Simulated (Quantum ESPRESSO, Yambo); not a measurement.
# Beyond one shot: AgBr (Bromargyrite), part 2 of 2

How far does self-consistency move the gap of AgBr (Bromargyrite)?

Quantum ESPRESSO 7.5 and Yambo 5.3.0; PBE and many-body steps on it, plane waves. Known limits of the many-body steps: not at the basis limit; d shell near the gap, gap tends to lie low; no spin-orbit coupling; coarse k mesh.

So far. Step 5 (evGW0, cycle 1): Against G0W0 in Yambo (4×4×4 mesh, 127 bands, screening to 197.3 eV, Godby-Needs plasmon pole), the gap moves by +0.122 eV. Step 6 (evGW0, cycle 2): Against the cycle before, the gap moves by +0.014 eV.

## 7. evGW0, cycle 3

Level of this step: evGW0 on PBE, plane waves, norm-conserving pseudopotentials (Yambo).

File gw5.in:

```
HF_and_locXC
gw0
dyson
ppa
em1d
rim_cut
RandQpts= 1000000
RandGvec= 1 RL
EXXRLvcs= 76 Ry
VXCRLvcs= 304 Ry
Chimod= "HARTREE"
% BndsRnXp
 1 | 127 |
%
NGsBlkXp= 14.5 Ry
% LongDrXp
 1 | 1 | 1 |
%
% GbndRnge
 1 | 127 |
%
DysSolver= "n"
ExtendOut
PPAPntXp= 27.21138 eV
% QPkrange
 1 | 8 | 16 | 21 |
%
GfnQPdb= "E < ./gw4_fix/ndb.QP"
```

Run with:

```console
$ OMP_NUM_THREADS=1 mpirun -n 4 yambo -F gw5.in -J gw5,gw1_W -C gw5 > gw5.log
```

Output:

```text
 Yambo, version 5.3.0

 [02] CORE Variables Setup
 =========================

  [... cell, symmetries and grids as in the set-up ...]

  [02.05] Energies & Occupations
  ==============================

  [X] === General ===
  [X] Electronic Temperature                        :  0.000000  0.000000 [eV K]
  [X] Bosonic    Temperature                        :  0.000000  0.000000 [eV K]
  [X] Finite Temperature mode                       : no
  [X] El. density                                   :  0.74786E+24 [cm-3]
[...]
Sx RL components                                 :   3719

   QP @ state[ 1 ] K range                          :   1   8
   QP @ state[ 1 ] b range                          :  16  21
   GF energies kind                                 : Perdew, Burke & Ernzerhof(X)+Perdew, Burke & Ernzerhof(C)+ E < ./gw2/ndb.QP + @E Fit+ E < ./gw3_fix/
   GF WF`s kind                                     : Perdew, Burke & Ernzerhof(X)+Perdew, Burke & Ernzerhof(C)
   Xs energies kind                                 : Perdew, Burke & Ernzerhof(X)+Perdew, Burke & Ernzerhof(C)
   Xs WF`s kind                                     : Perdew, Burke & Ernzerhof(X)+Perdew, Burke & Ernzerhof(C)

 [13] Game Over & Game summary
```

Numbers from this step:

| Quantity | Value |
| --- | --- |
| quasiparticle gap on the mesh | 2.178 eV |
| gap of the density functional on the mesh | 0.6765 eV |
| k of the valence top | 0, 0, -0.5 |
| k of the conduction bottom | 0, 0, 0 |
| least direct quasiparticle gap on the computed points | 4.588 eV |

Against the cycle before, the gap moves by +0.002 eV.

The program's own table gives 2.417 eV, which is too large where the input levels are shifted: this version takes Σc at the unshifted level E₀, yet steps from the shifted one. The value above is the Newton step from E₀, E₀ + Z(Σc + Σx − Vxc), rebuilt from the printed columns.

## 8. evGW, cycle 1

This step: evGW on PBE, plane waves, norm-conserving pseudopotentials.

gw6.in, as its differences from gw5.in of step 7:

```diff
@@ -27,2 +27,3 @@
 %
-GfnQPdb= "E < ./gw4_fix/ndb.QP"
+GfnQPdb= "E < ./gw2/ndb.QP"
+XfnQPdb= "E < ./gw2/ndb.QP"
```

Run with:

```console
$ OMP_NUM_THREADS=1 mpirun -n 4 yambo -F gw6.in -J gw6 -C gw6 > gw6.log
```

Output:

```text
 Yambo, version 5.3.0

 [02] CORE Variables Setup
 =========================

  [... cell, symmetries and grids as in the set-up ...]

  [02.05] Energies & Occupations
  ==============================

  [X] === General ===
  [X] Electronic Temperature                        :  0.000000  0.000000 [eV K]
  [X] Bosonic    Temperature                        :  0.000000  0.000000 [eV K]
  [X] Finite Temperature mode                       : no
  [X] El. density                                   :  0.74786E+24 [cm-3]
[...]
Sx RL components                                 :   3719

   QP @ state[ 1 ] K range                          :   1   8
   QP @ state[ 1 ] b range                          :  16  21
   GF energies kind                                 : Perdew, Burke & Ernzerhof(X)+Perdew, Burke & Ernzerhof(C)+ E < ./gw2/ndb.QP + @E Fit
   GF WF`s kind                                     : Perdew, Burke & Ernzerhof(X)+Perdew, Burke & Ernzerhof(C)
   Xs energies kind                                 : Perdew, Burke & Ernzerhof(X)+Perdew, Burke & Ernzerhof(C)
   Xs WF`s kind                                     : Perdew, Burke & Ernzerhof(X)+Perdew, Burke & Ernzerhof(C)

 [15] Game Over & Game summary
```

Numbers from this step:

* quasiparticle gap on the mesh: 2.403 eV
* gap of the density functional on the mesh: 0.6765 eV
* k of the valence top: 0, 0, -0.5
* k of the conduction bottom: 0, 0, 0
* least direct quasiparticle gap on the computed points: 4.814 eV

Against G0W0 in Yambo (4×4×4 mesh, 127 bands, screening to 197.3 eV, Godby-Needs plasmon pole), the gap moves by +0.362 eV.

The program's own table gives 2.604 eV, which is too large where the input levels are shifted: this version takes Σc at the unshifted level E₀, yet steps from the shifted one. The value above is the Newton step from E₀, E₀ + Z(Σc + Σx − Vxc), rebuilt from the printed columns.

## 9. evGW, cycle 2

gw7.in, as its differences from gw6.in of step 8:

```diff
@@ -27,3 +27,3 @@
 %
-GfnQPdb= "E < ./gw2/ndb.QP"
-XfnQPdb= "E < ./gw2/ndb.QP"
+GfnQPdb= "E < ./gw6_fix/ndb.QP"
+XfnQPdb= "E < ./gw6_fix/ndb.QP"
```

Run with:

```console
$ OMP_NUM_THREADS=1 mpirun -n 4 yambo -F gw7.in -J gw7 -C gw7 > gw7.log
```

Output:

```text
 Yambo, version 5.3.0

 [02] CORE Variables Setup
 =========================

  [... cell, symmetries and grids as in the set-up ...]

  [02.05] Energies & Occupations
  ==============================

  [X] === General ===
  [X] Electronic Temperature                        :  0.000000  0.000000 [eV K]
  [X] Bosonic    Temperature                        :  0.000000  0.000000 [eV K]
  [X] Finite Temperature mode                       : no
  [X] El. density                                   :  0.74786E+24 [cm-3]
[...]
Sx RL components                                 :   3719

   QP @ state[ 1 ] K range                          :   1   8
   QP @ state[ 1 ] b range                          :  16  21
   GF energies kind                                 : Perdew, Burke & Ernzerhof(X)+Perdew, Burke & Ernzerhof(C)+ E < ./gw2/ndb.QP + @E Fit+ E < ./gw6_fix/
   GF WF`s kind                                     : Perdew, Burke & Ernzerhof(X)+Perdew, Burke & Ernzerhof(C)
   Xs energies kind                                 : Perdew, Burke & Ernzerhof(X)+Perdew, Burke & Ernzerhof(C)
   Xs WF`s kind                                     : Perdew, Burke & Ernzerhof(X)+Perdew, Burke & Ernzerhof(C)

 [15] Game Over & Game summary
```

This step gave:

| Property | Result |
| --- | --- |
| quasiparticle gap on the mesh | 2.522 eV |
| gap of the density functional on the mesh | 0.6765 eV |
| k of the valence top | 0, 0, -0.5 |
| k of the conduction bottom | 0, 0, 0 |
| least direct quasiparticle gap on the computed points | 4.932 eV |

Against the cycle before, the gap moves by +0.119 eV.

The program's own table gives 2.766 eV, which is too large where the input levels are shifted: this version takes Σc at the unshifted level E₀, yet steps from the shifted one. The value above is the Newton step from E₀, E₀ + Z(Σc + Σx − Vxc), rebuilt from the printed columns.

## 10. evGW, cycle 3

gw8.in, as its differences from gw7.in of step 9:

```diff
@@ -27,3 +27,3 @@
 %
-GfnQPdb= "E < ./gw6_fix/ndb.QP"
-XfnQPdb= "E < ./gw6_fix/ndb.QP"
+GfnQPdb= "E < ./gw7_fix/ndb.QP"
+XfnQPdb= "E < ./gw7_fix/ndb.QP"
```

Run with:

```console
$ OMP_NUM_THREADS=1 mpirun -n 4 yambo -F gw8.in -J gw8 -C gw8 > gw8.log
```

Output:

```text
 Yambo, version 5.3.0

 [02] CORE Variables Setup
 =========================

  [... cell, symmetries and grids as in the set-up ...]

  [02.05] Energies & Occupations
  ==============================

  [X] === General ===
  [X] Electronic Temperature                        :  0.000000  0.000000 [eV K]
  [X] Bosonic    Temperature                        :  0.000000  0.000000 [eV K]
  [X] Finite Temperature mode                       : no
  [X] El. density                                   :  0.74786E+24 [cm-3]
[...]
Sx RL components                                 :   3719

   QP @ state[ 1 ] K range                          :   1   8
   QP @ state[ 1 ] b range                          :  16  21
   GF energies kind                                 : Perdew, Burke & Ernzerhof(X)+Perdew, Burke & Ernzerhof(C)+ E < ./gw2/ndb.QP + @E Fit+ E < ./gw6_fix/
   GF WF`s kind                                     : Perdew, Burke & Ernzerhof(X)+Perdew, Burke & Ernzerhof(C)
   Xs energies kind                                 : Perdew, Burke & Ernzerhof(X)+Perdew, Burke & Ernzerhof(C)
   Xs WF`s kind                                     : Perdew, Burke & Ernzerhof(X)+Perdew, Burke & Ernzerhof(C)

 [15] Game Over & Game summary
```

Numbers from this step:

- quasiparticle gap on the mesh: 2.563 eV
- gap of the density functional on the mesh: 0.6765 eV
- k of the valence top: 0, 0, -0.5
- k of the conduction bottom: 0, 0, 0
- least direct quasiparticle gap on the computed points: 4.973 eV

Against the cycle before, the gap moves by +0.042 eV.

The program's own table gives 2.820 eV, which is too large where the input levels are shifted: this version takes Σc at the unshifted level E₀, yet steps from the shifted one. The value above is the Newton step from E₀, E₀ + Z(Σc + Σx − Vxc), rebuilt from the printed columns.

## 11. evGW, cycle 4

gw9.in, as its differences from gw8.in of step 10:

```diff
@@ -27,3 +27,3 @@
 %
-GfnQPdb= "E < ./gw7_fix/ndb.QP"
-XfnQPdb= "E < ./gw7_fix/ndb.QP"
+GfnQPdb= "E < ./gw8_fix/ndb.QP"
+XfnQPdb= "E < ./gw8_fix/ndb.QP"
```

Run with:

```console
$ OMP_NUM_THREADS=1 mpirun -n 4 yambo -F gw9.in -J gw9 -C gw9 > gw9.log
```

Output:

```text
 Yambo, version 5.3.0

 [02] CORE Variables Setup
 =========================

  [... cell, symmetries and grids as in the set-up ...]

  [02.05] Energies & Occupations
  ==============================

  [X] === General ===
  [X] Electronic Temperature                        :  0.000000  0.000000 [eV K]
  [X] Bosonic    Temperature                        :  0.000000  0.000000 [eV K]
  [X] Finite Temperature mode                       : no
  [X] El. density                                   :  0.74786E+24 [cm-3]
[...]
Sx RL components                                 :   3719

   QP @ state[ 1 ] K range                          :   1   8
   QP @ state[ 1 ] b range                          :  16  21
   GF energies kind                                 : Perdew, Burke & Ernzerhof(X)+Perdew, Burke & Ernzerhof(C)+ E < ./gw2/ndb.QP + @E Fit+ E < ./gw6_fix/
   GF WF`s kind                                     : Perdew, Burke & Ernzerhof(X)+Perdew, Burke & Ernzerhof(C)
   Xs energies kind                                 : Perdew, Burke & Ernzerhof(X)+Perdew, Burke & Ernzerhof(C)
   Xs WF`s kind                                     : Perdew, Burke & Ernzerhof(X)+Perdew, Burke & Ernzerhof(C)

 [15] Game Over & Game summary
```

This step gave:

* quasiparticle gap on the mesh: 2.578 eV
* gap of the density functional on the mesh: 0.6765 eV
* k of the valence top: 0, 0, -0.5
* k of the conduction bottom: 0, 0, 0
* least direct quasiparticle gap on the computed points: 4.988 eV

Against the cycle before, the gap moves by +0.015 eV.

The program's own table gives 2.839 eV, which is too large where the input levels are shifted: this version takes Σc at the unshifted level E₀, yet steps from the shifted one. The value above is the Newton step from E₀, E₀ + Z(Σc + Σx − Vxc), rebuilt from the printed columns.

## 12. The runs together

| run | mesh | bands | screening cutoff (eV) | DFT gap (eV) | gap on the mesh (eV) | direct (eV) |
| --- | --- | --- | --- | --- | --- | --- |
| G0W0 | 4×4×4 | 127 | 197.3 | 0.676 | 2.041 | 4.431 |
| evGW0, cycle 1 | 4×4×4 | 127 | 197.3 | 0.676 | 2.162 | 4.572 |
| evGW0, cycle 2 | 4×4×4 | 127 | 197.3 | 0.676 | 2.176 | 4.586 |
| evGW0, cycle 3 | 4×4×4 | 127 | 197.3 | 0.676 | 2.178 | 4.588 |
| evGW, cycle 1 | 4×4×4 | 127 | 197.3 | 0.676 | 2.403 | 4.814 |
| evGW, cycle 2 | 4×4×4 | 127 | 197.3 | 0.676 | 2.522 | 4.932 |
| evGW, cycle 3 | 4×4×4 | 127 | 197.3 | 0.676 | 2.563 | 4.973 |
| evGW, cycle 4 | 4×4×4 | 127 | 197.3 | 0.676 | 2.578 | 4.988 |

## 13. What came out

* G0W0: 2.041 eV
* evGW0, cycle 1: 2.162 eV
* evGW0, cycle 2: 2.176 eV
* evGW0, cycle 3: 2.178 eV
* evGW, cycle 1: 2.403 eV
* evGW, cycle 2: 2.522 eV
* evGW, cycle 3: 2.563 eV
* evGW, cycle 4: 2.578 eV
* known limits: not at the basis limit; d shell near the gap, gap tends to lie low; no spin-orbit coupling; coarse k mesh

In words: evGW0 ends at 2.18 eV, +0.14 eV from G0W0, after 3 cycles; the last moved the gap by 0.002 eV. evGW ends at 2.58 eV, +0.54 eV from G0W0, after 4 cycles; the last moved the gap by 0.015 eV. Bands and cutoff are finite, so the gap is not at the basis limit. The miss can reach some tenths of an eV and take either sign; the mesh is an error of its own. The 4×4×4 mesh is coarse for this cell, which bears on the long-range parts of exchange and screening. A d shell, filled or nearly so, lies near the gap. One-shot GW converges very slowly in bands there, not always from below, and on a semilocal start the gap tends to come out low; starts rich in exact exchange can overshoot instead. The many-body steps are scalar-relativistic: spin-orbit coupling is not in them.

[Paths, hosts, dates, memory and timing lines, banners, echoed tables and standing remarks are left out of the program output.]

[Logs are printed without paths, hosts, clocks, repeated set-up lines and the standing remarks that a program may print on its own settings, such as how far it seeks lower states.]

[Runs of the session that timed out or met a known fault of the program may be left out.]

[Hosts, paths, dates, database ids (printed as entryN), source tags and the programs' standing remarks are cut or masked in the printed files.]
